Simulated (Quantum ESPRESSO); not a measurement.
# Monolayer GaS, strain -4 %: surface electronic structure, part 2 of 4

How far below the vacuum do the levels of monolayer GaS, strain -4 % lie, and where along the normal do they sit?

Quantum ESPRESSO 7.5; DFT, PBEsol, plane waves, ultrasoft GBRV pseudopotentials, scalar-relativistic.

So far: The structure; Projected DOS and spectra.

### Step 3. Relaxing the atoms

System of this step: GaS. The cell holds 4 atoms: 2 S and 2 Ga. Its edges and angles: a = 3.442 Å, b = 3.442 Å, c = 19.650 Å, α = 90.0°, β = 90.0°, γ = 120.0°. It derives from GaS. How the cell was made: sheets cut from a layered crystal; 1 sheet; biaxial strain (%): -4. Regions: L1, 1 atom (1 S); L2, 1 atom (1 Ga); L3, 1 atom (1 Ga); rest, 1 atom (1 S). Vacuum lies along c.

The cut or typed positions aren't at rest, and spectra shift with geometry, so the relaxation comes first. A dispersion term is on.

The input, relax.in:

```
&control
  calculation = 'relax'
  prefix = 'pes'
  outdir = './tmp'
  pseudo_dir = './pp'
  tprnfor = .true.
  nstep = 45
  forc_conv_thr = 0.00117
/
&system
  ibrav = 0
  nat = 4
  ntyp = 2
  ecutwfc = 40.0
  ecutrho = 200.0
  occupations = 'smearing'
  nbnd = 33
  smearing = 'fd'
  degauss = 0.00147
  vdw_corr = 'dft-d3'
  dftd3_version = 4
/
&electrons
  conv_thr = 2.4e-08
  mixing_beta = 0.3
  electron_maxstep = 120
  mixing_mode = 'local-TF'
/
&ions
/
ATOMIC_SPECIES
S 32.0600 s_pbesol_v1.4.uspp.F.UPF
Ga 69.7230 ga_pbesol_v1.4.uspp.F.UPF
CELL_PARAMETERS angstrom
 3.441600000 0.000000000 0.000000000
 -1.720800000 2.980513030 0.000000000
 0.000000000 0.000000000 19.650000000
ATOMIC_POSITIONS crystal
S 0.666666667 0.333333333 0.618320611
Ga 0.333333333 0.666666667 0.563104326
Ga 0.333333333 0.666666667 0.436895674
S 0.666666667 0.333333333 0.381679389
K_POINTS automatic
6 6 1 0 0 0
```

Run with:

```sh
$ OMP_NUM_THREADS=1 mpirun -n 4 pw.x -nk 4 -in relax.in > relax.out
```

The log of the run:

```text
[banner, memory and clock lines left out]
Program PWSCF v.7.5 starts

          URL

     Message from routine setup:
     using ibrav=0 with symmetry is DISCOURAGED, use correct ibrav instead

     G-vector sticks info

     bravais-lattice index     =            0
     lattice parameter (alat)  =       6.5037  a.u.
     unit-cell volume          =    1360.2244 (a.u.)^3
     number of atoms/cell      =            4
     number of atomic types    =            2
     number of electrons       =        50.00
     number of Kohn-Sham states=           33
     kinetic-energy cutoff     =      40.0000  Ry
     charge density cutoff     =     200.0000  Ry
     scf convergence threshold =      2.4E-08
     mixing beta               =       0.3000
     number of iterations used =            8  local-TF  mixing
     energy convergence thresh.=      1.0E-04
     force convergence thresh. =      1.2E-03
     Exchange-correlation= SLA  PW   PSX  PSC
                           (   1   4  10   8   0   0   0)
     nstep                     =           45

     celldm(1)=   6.503681  celldm(2)=   0.000000  celldm(3)=   0.000000
     celldm(4)=   0.000000  celldm(5)=   0.000000  celldm(6)=   0.000000

     crystal axes: (cart. coord. in units of alat)
               a(1) = (   1.000000   0.000000   0.000000 )
               a(2) = (  -0.500000   0.866025   0.000000 )
               a(3) = (   0.000000   0.000000   5.709554 )

     reciprocal axes: (cart. coord. in units 2 pi/alat)
               b(1) = (  1.000000  0.577350 -0.000000 )
               b(2) = (  0.000000  1.154701  0.000000 )
               b(3) = (  0.000000 -0.000000  0.175145 )

     PseudoPot. # 1 for S  read from file:
     ./pp/s_pbesol_v1.4.uspp.F.UPF
     Pseudo is Ultrasoft + core correction, Zval =  6.0
     Generated by new atomic code, or converted to UPF format
     Using radial grid of  907 points,  6 beta functions with:
                l(1) =   0
                l(2) =   0
                l(3) =   1
                l(4) =   1
                l(5) =   2
                l(6) =   2
     Q(r) pseudized with  8 coefficients,  rinner =    1.300   1.300   1.300
                                                       1.300   1.300

     PseudoPot. # 2 for Ga read from file:
     ./pp/ga_pbesol_v1.4.uspp.F.UPF
     Pseudo is Ultrasoft + core correction, Zval = 19.0
     Generated by new atomic code, or converted to UPF format
     Using radial grid of  871 points,  6 beta functions with:
                l(1) =   0
                l(2) =   0
                l(3) =   1
                l(4) =   1
                l(5) =   2
                l(6) =   2
     Q(r) pseudized with  8 coefficients,  rinner =    1.250   1.250   1.250
                                                       1.250   1.250

     atomic species   valence    mass     pseudopotential
     S                 6.00    32.06000     S ( 1.00)
     Ga               19.00    69.72300     Ga( 1.00)

     12 Sym. Ops. (no inversion) found

   Cartesian axes

     site n.     atom                  positions (alat units)
         1        S      tau(   1) = (   0.5000000   0.2886751   3.5303347  )
         2        Ga     tau(   2) = (  -0.0000000   0.5773503   3.2150744  )
         3        Ga     tau(   3) = (  -0.0000000   0.5773503   2.4944793  )
         4        S      tau(   4) = (   0.5000000   0.2886751   2.1792190  )

     DFT-D3 Dispersion Correction (3-body terms):
       Reference C6 values for interpolation:

         atom   Coordination number   C6
         S          0.000           268.01
         S          0.995           261.99
         S          1.990           251.62
         Ga         0.000           967.50
         Ga         0.960           843.30
         Ga         1.931           515.75
         Ga         2.923           344.63

       Values used:

         atom   Coordination number  R0_AB[au]  C6      C8
         S          3.215            3.128    251.62  12327.25
         Ga         4.675            3.740    344.63  38742.74
         Ga         4.675            3.740    344.63  38742.74
         S          3.215            3.128    251.62  12327.25

         Molecular C6 ( Ry / a.u.^6 ) =      4729.62

     number of k points=     7  Fermi-Dirac smearing, width (Ry)=  0.0015
                       cart. coord. in units 2pi/alat
        k(    1) = (   0.0000000   0.0000000   0.0000000), wk =   0.0555556
        k(    2) = (   0.0000000   0.1924501   0.0000000), wk =   0.3333333
        k(    3) = (   0.0000000   0.3849002   0.0000000), wk =   0.3333333
        k(    4) = (   0.0000000  -0.5773503   0.0000000), wk =   0.1666667
        k(    5) = (   0.1666667   0.2886751   0.0000000), wk =   0.3333333
        k(    6) = (   0.1666667   0.4811252   0.0000000), wk =   0.6666667
        k(    7) = (   0.3333333   0.5773503   0.0000000), wk =   0.1111111

     Dense  grid:    65069 G-vectors     FFT dimensions: (  30,  30, 180)

     Smooth grid:    46451 G-vectors     FFT dimensions: (  27,  27, 150)

     Initial potential from superposition of free atoms

     starting charge      47.9999, renormalised to      50.0000

     negative rho (up, down):  2.127E-03 0.000E+00
     Starting wfcs are   32 randomized atomic wfcs +    1 random wfcs

     per-process dynamical memory:    60.1 Mb

     Self-consistent Calculation

     iteration #  1     ecut=    40.00 Ry     beta= 0.30
     Davidson diagonalization with overlap
     ethr =  1.00E-02,  avg # of iterations =  9.0

     negative rho (up, down):  2.977E-03 0.000E+00

     total energy              =    -878.57945314 Ry
     estimated scf accuracy    <       9.53928473 Ry

     iteration #  2     ecut=    40.00 Ry     beta= 0.30
     Davidson diagonalization with overlap
     ethr =  1.00E-02,  avg # of iterations =  1.6

     negative rho (up, down):  4.807E-03 0.000E+00

     total energy              =    -877.95072920 Ry
     estimated scf accuracy    <       2.71577114 Ry

     iteration #  3     ecut=    40.00 Ry     beta= 0.30
     Davidson diagonalization with overlap
     ethr =  5.43E-03,  avg # of iterations =  2.0

     negative rho (up, down):  8.420E-03 0.000E+00

     total energy              =    -878.15148394 Ry
     estimated scf accuracy    <       0.27955225 Ry

     iteration #  4     ecut=    40.00 Ry     beta= 0.30
     Davidson diagonalization with overlap
     ethr =  5.59E-04,  avg # of iterations =  3.4

     negative rho (up, down):  1.039E-02 0.000E+00

     total energy              =    -878.19623869 Ry
     estimated scf accuracy    <       0.14307373 Ry

[...]
k = 0.1667 0.4811 0.0000 (  5797 PWs)   bands (ev):

[...]
k = 0.3333 0.5774 0.0000 (  5766 PWs)   bands (ev):

[...]
8.2246

     the Fermi energy is     0.3829 ev

!    total energy              =    -878.24005606 Ry
[...]
smearing contrib. (-TS)   =       0.00000000 Ry
     internal energy E=F+TS    =    -878.24005606 Ry

     The total energy is F=E-TS. E is the sum of the following terms:
     one-electron contribution =   -3456.01745212 Ry
     hartree contribution      =    1730.96975548 Ry
     xc contribution           =    -112.84973764 Ry
     ewald contribution        =     959.71041975 Ry
     DFT-D3 Dispersion         =      -0.05304153 Ry

     convergence has been achieved in  10 iterations

[...]
Forces acting on atoms (cartesian axes, Ry/au):

     atom    1 type  1   force =     0.00000000    0.00000000    0.00108969
     atom    2 type  2   force =     0.00000000    0.00000000    0.00096994
     atom    3 type  2   force =     0.00000000    0.00000000   -0.00096994
     atom    4 type  1   force =     0.00000000    0.00000000   -0.00108969

     Total force =     0.002063     Total SCF correction =     0.000590
     SCF correction compared to forces is large: reduce conv_thr to get better values
     Energy error            =      6.1E-04 Ry
     Gradient error          =      1.1E-03 Ry/Bohr

     number of scf cycles    =   3
     number of bfgs steps    =   2

     energy             old  =    -878.2394507293 Ry
     energy             new  =    -878.2400560643 Ry

     CASE: energy            _new < energy            _old

     new trust radius        =       0.0010616708 bohr
     new conv_thr            =       0.0000000002 Ry

ATOMIC_POSITIONS (crystal)
S                0.6666666670        0.3333333330        0.6194721150
Ga               0.3333333330        0.6666666670        0.5613981981
Ga               0.3333333330        0.6666666670        0.4386018019
S                0.6666666670        0.3333333330        0.3805278850

     XML data file
     NEW-OLD atomic charge density approx. for the potential

[...]
per-process dynamical memory:    63.2 Mb

     Self-consistent Calculation

     iteration #  1     ecut=    40.00 Ry     beta= 0.30
[...]
Threshold (ethr) on eigenvalues was too large:
     Diagonalizing with lowered threshold

     Davidson diagonalization with overlap
     ethr =  1.74E-09,  avg # of iterations =  7.4

[...]
total energy              =    -878.24006067 Ry
     estimated scf accuracy    <       0.00000139 Ry

     iteration #  2     ecut=    40.00 Ry     beta= 0.30
     Davidson diagonalization with overlap
     ethr =  2.78E-09,  avg # of iterations =  1.0

     negative rho (up, down):  3.176E-04 0.000E+00

     total energy              =    -878.24006039 Ry
     estimated scf accuracy    <       0.00000088 Ry

     iteration #  3     ecut=    40.00 Ry     beta= 0.30
     Davidson diagonalization with overlap
     ethr =  1.75E-09,  avg # of iterations =  2.0

     negative rho (up, down):  3.193E-04 0.000E+00

     total energy              =    -878.24006049 Ry
     estimated scf accuracy    <       0.00000004 Ry

     iteration #  4     ecut=    40.00 Ry     beta= 0.30
     Davidson diagonalization with overlap
     ethr =  8.35E-11,  avg # of iterations =  2.0

     negative rho (up, down):  3.203E-04 0.000E+00

     total energy              =    -878.24006049 Ry
     estimated scf accuracy    <       0.00000002 Ry

     iteration #  5     ecut=    40.00 Ry     beta= 0.30
     Davidson diagonalization with overlap
     ethr =  3.55E-11,  avg # of iterations =  2.3

     negative rho (up, down):  3.180E-04 0.000E+00

     total energy              =    -878.24006050 Ry
     estimated scf accuracy    <          4.2E-09 Ry

     iteration #  6     ecut=    40.00 Ry     beta= 0.30
     Davidson diagonalization with overlap
     ethr =  8.47E-12,  avg # of iterations =  2.9

     negative rho (up, down):  3.143E-04 0.000E+00

     total energy              =    -878.24006050 Ry
     estimated scf accuracy    <          1.9E-09 Ry

     iteration #  7     ecut=    40.00 Ry     beta= 0.30
     Davidson diagonalization with overlap
     ethr =  3.82E-12,  avg # of iterations =  2.3

     negative rho (up, down):  3.120E-04 0.000E+00

     total energy              =    -878.24006050 Ry
     estimated scf accuracy    <          9.8E-10 Ry

     iteration #  8     ecut=    40.00 Ry     beta= 0.30
     Davidson diagonalization with overlap
     ethr =  1.97E-12,  avg # of iterations =  2.0

     negative rho (up, down):  3.102E-04 0.000E+00

     End of self-consistent calculation

          k = 0.0000 0.0000 0.0000 (  5883 PWs)   bands (ev):

[...]
6.1137

          k = 0.0000 0.1925 0.0000 (  5827 PWs)   bands (ev):

[...]
6.3123

          k = 0.0000 0.3849 0.0000 (  5806 PWs)   bands (ev):

[...]
7.3712

          k = 0.0000-0.5774 0.0000 (  5782 PWs)   bands (ev):

[...]
8.0119

          k = 0.1667 0.2887 0.0000 (  5833 PWs)   bands (ev):

[...]
6.7026

          k = 0.1667 0.4811 0.0000 (  5797 PWs)   bands (ev):

   -94.3089 -94.3088 -94.3074 -94.3071 -94.2712 -94.2536 -15.3802 -15.3016
   -15.0856 -15.0233 -14.9469 -14.8779 -14.8680 -14.8256 -14.7697 -14.6231
   -12.6333 -12.4725  -7.5938  -6.7917  -4.4973  -3.8519  -3.8265  -2.9090
    -1.9996   1.9961   2.8003   4.0008   4.6891   5.2050   6.5989   7.3612
     7.5354

          k = 0.3333 0.5774 0.0000 (  5766 PWs)   bands (ev):

   -94.3088 -94.3088 -94.3071 -94.3071 -94.2711 -94.2536 -15.3824 -15.3094
   -15.0809 -15.0399 -14.9259 -14.8873 -14.8780 -14.8097 -14.7844 -14.6164
   -12.2478 -12.1293  -7.6516  -6.8649  -5.3804  -4.9605  -3.3252  -2.6731
    -2.4634   1.4389   3.0665   3.8571   4.4760   6.8381   7.9878   8.0648
     8.2247

     the Fermi energy is     0.3830 ev

!    total energy              =    -878.24006049 Ry
     estimated scf accuracy    <          1.1E-10 Ry
     smearing contrib. (-TS)   =       0.00000000 Ry
     internal energy E=F+TS    =    -878.24006049 Ry

     The total energy is F=E-TS. E is the sum of the following terms:
     one-electron contribution =   -3455.39514909 Ry
     hartree contribution      =    1730.65967763 Ry
     xc contribution           =    -112.84941378 Ry
     ewald contribution        =     959.39785932 Ry
     DFT-D3 Dispersion         =      -0.05303457 Ry

     convergence has been achieved in   8 iterations

     negative rho (up, down):  3.102E-04 0.000E+00

     Forces acting on atoms (cartesian axes, Ry/au):

     atom    1 type  1   force =    -0.00000000   -0.00000000    0.00105191
     atom    2 type  2   force =     0.00000000    0.00000000    0.00100956
     atom    3 type  2   force =    -0.00000000   -0.00000000   -0.00100956
     atom    4 type  1   force =     0.00000000    0.00000000   -0.00105191

     Total force =     0.002062     Total SCF correction =     0.000106
     Energy error            =      4.4E-06 Ry
     Gradient error          =      1.1E-03 Ry/Bohr

     bfgs converged in   4 scf cycles and   3 bfgs steps
     (criteria: energy <  1.0E-04 Ry, force <  1.2E-03 Ry/Bohr)

     End of BFGS Geometry Optimization

     Final energy             =    -878.2400604913 Ry

     File ./tmp/pes.bfgs deleted, as requested
Begin final coordinates

ATOMIC_POSITIONS (crystal)
S                0.6666666670        0.3333333330        0.6194721150
Ga               0.3333333330        0.6666666670        0.5613981981
Ga               0.3333333330        0.6666666670        0.4386018019
S                0.6666666670        0.3333333330        0.3805278850
End final coordinates

     XML data file, charge density, pseudopotentials, collected wavefunctions

                                        0.00s GPU  (     414 calls)
```

Wall time 2.7 min (4 MPI ranks of Intel Xeon at 2.50GHz (Skylake/Cascade Lake), shared host); 10 min of CPU time.

The steps of the relaxation:

```tsv
step	energy less that of the first step (eV)	largest force (eV/Å)
1	0.0000	0.9600
2	-0.0376	0.3980
3	-0.0459	0.0280
4	-0.0459	0.0270
```

The atoms that moved most (Å):

```tsv
atom	dx	dy	dz	length
Ga3	0.000	0.000	0.034	0.034
Ga2	0.000	0.000	-0.034	0.034
S4	0.000	0.000	-0.023	0.023
S1	0.000	0.000	0.023	0.023
```

The relaxed structure:

```cif
data_structure
_symmetry_space_group_name_H-M 'P 1'
_symmetry_Int_Tables_number 1
_cell_length_a 3.4416
_cell_length_b 3.4416
_cell_length_c 19.6500
_cell_angle_alpha 90.000
_cell_angle_beta 90.000
_cell_angle_gamma 120.000
_cell_volume 201.56
loop_
_atom_site_label
_atom_site_type_symbol
_atom_site_fract_x
_atom_site_fract_y
_atom_site_fract_z
_atom_site_occupancy
S1 S 0.66667 0.33333 0.61947 1
Ga2 Ga 0.33333 0.66667 0.56140 1
Ga3 Ga 0.33333 0.66667 0.43860 1
S4 S 0.66667 0.33333 0.38053 1
```

A gap read on the k-mesh alone can miss the band edges.

This step gave:

- free energy: -11949.0648 eV
- Fermi energy: 0.3830 eV
- gap on the k-mesh: 2.664 eV

The relaxation ends 11 meV an atom lower, with a largest force of 0.027 eV/Å.

(Part 2 of 4 ends here.)

[Logs are printed without paths, hosts, clocks, repeated set-up lines and the standing remarks that a program may print on its own settings, such as how far it seeks lower states.]

[Hosts, paths, dates, database ids (printed as entryN), source tags and the programs' standing remarks are cut or masked in the printed files.]

[Maps of the electrostatic potential energy from the unnamed code leave out the sawtooth potential of an applied field or a dipole correction, so their vacuum need not be flat; work functions include it.]
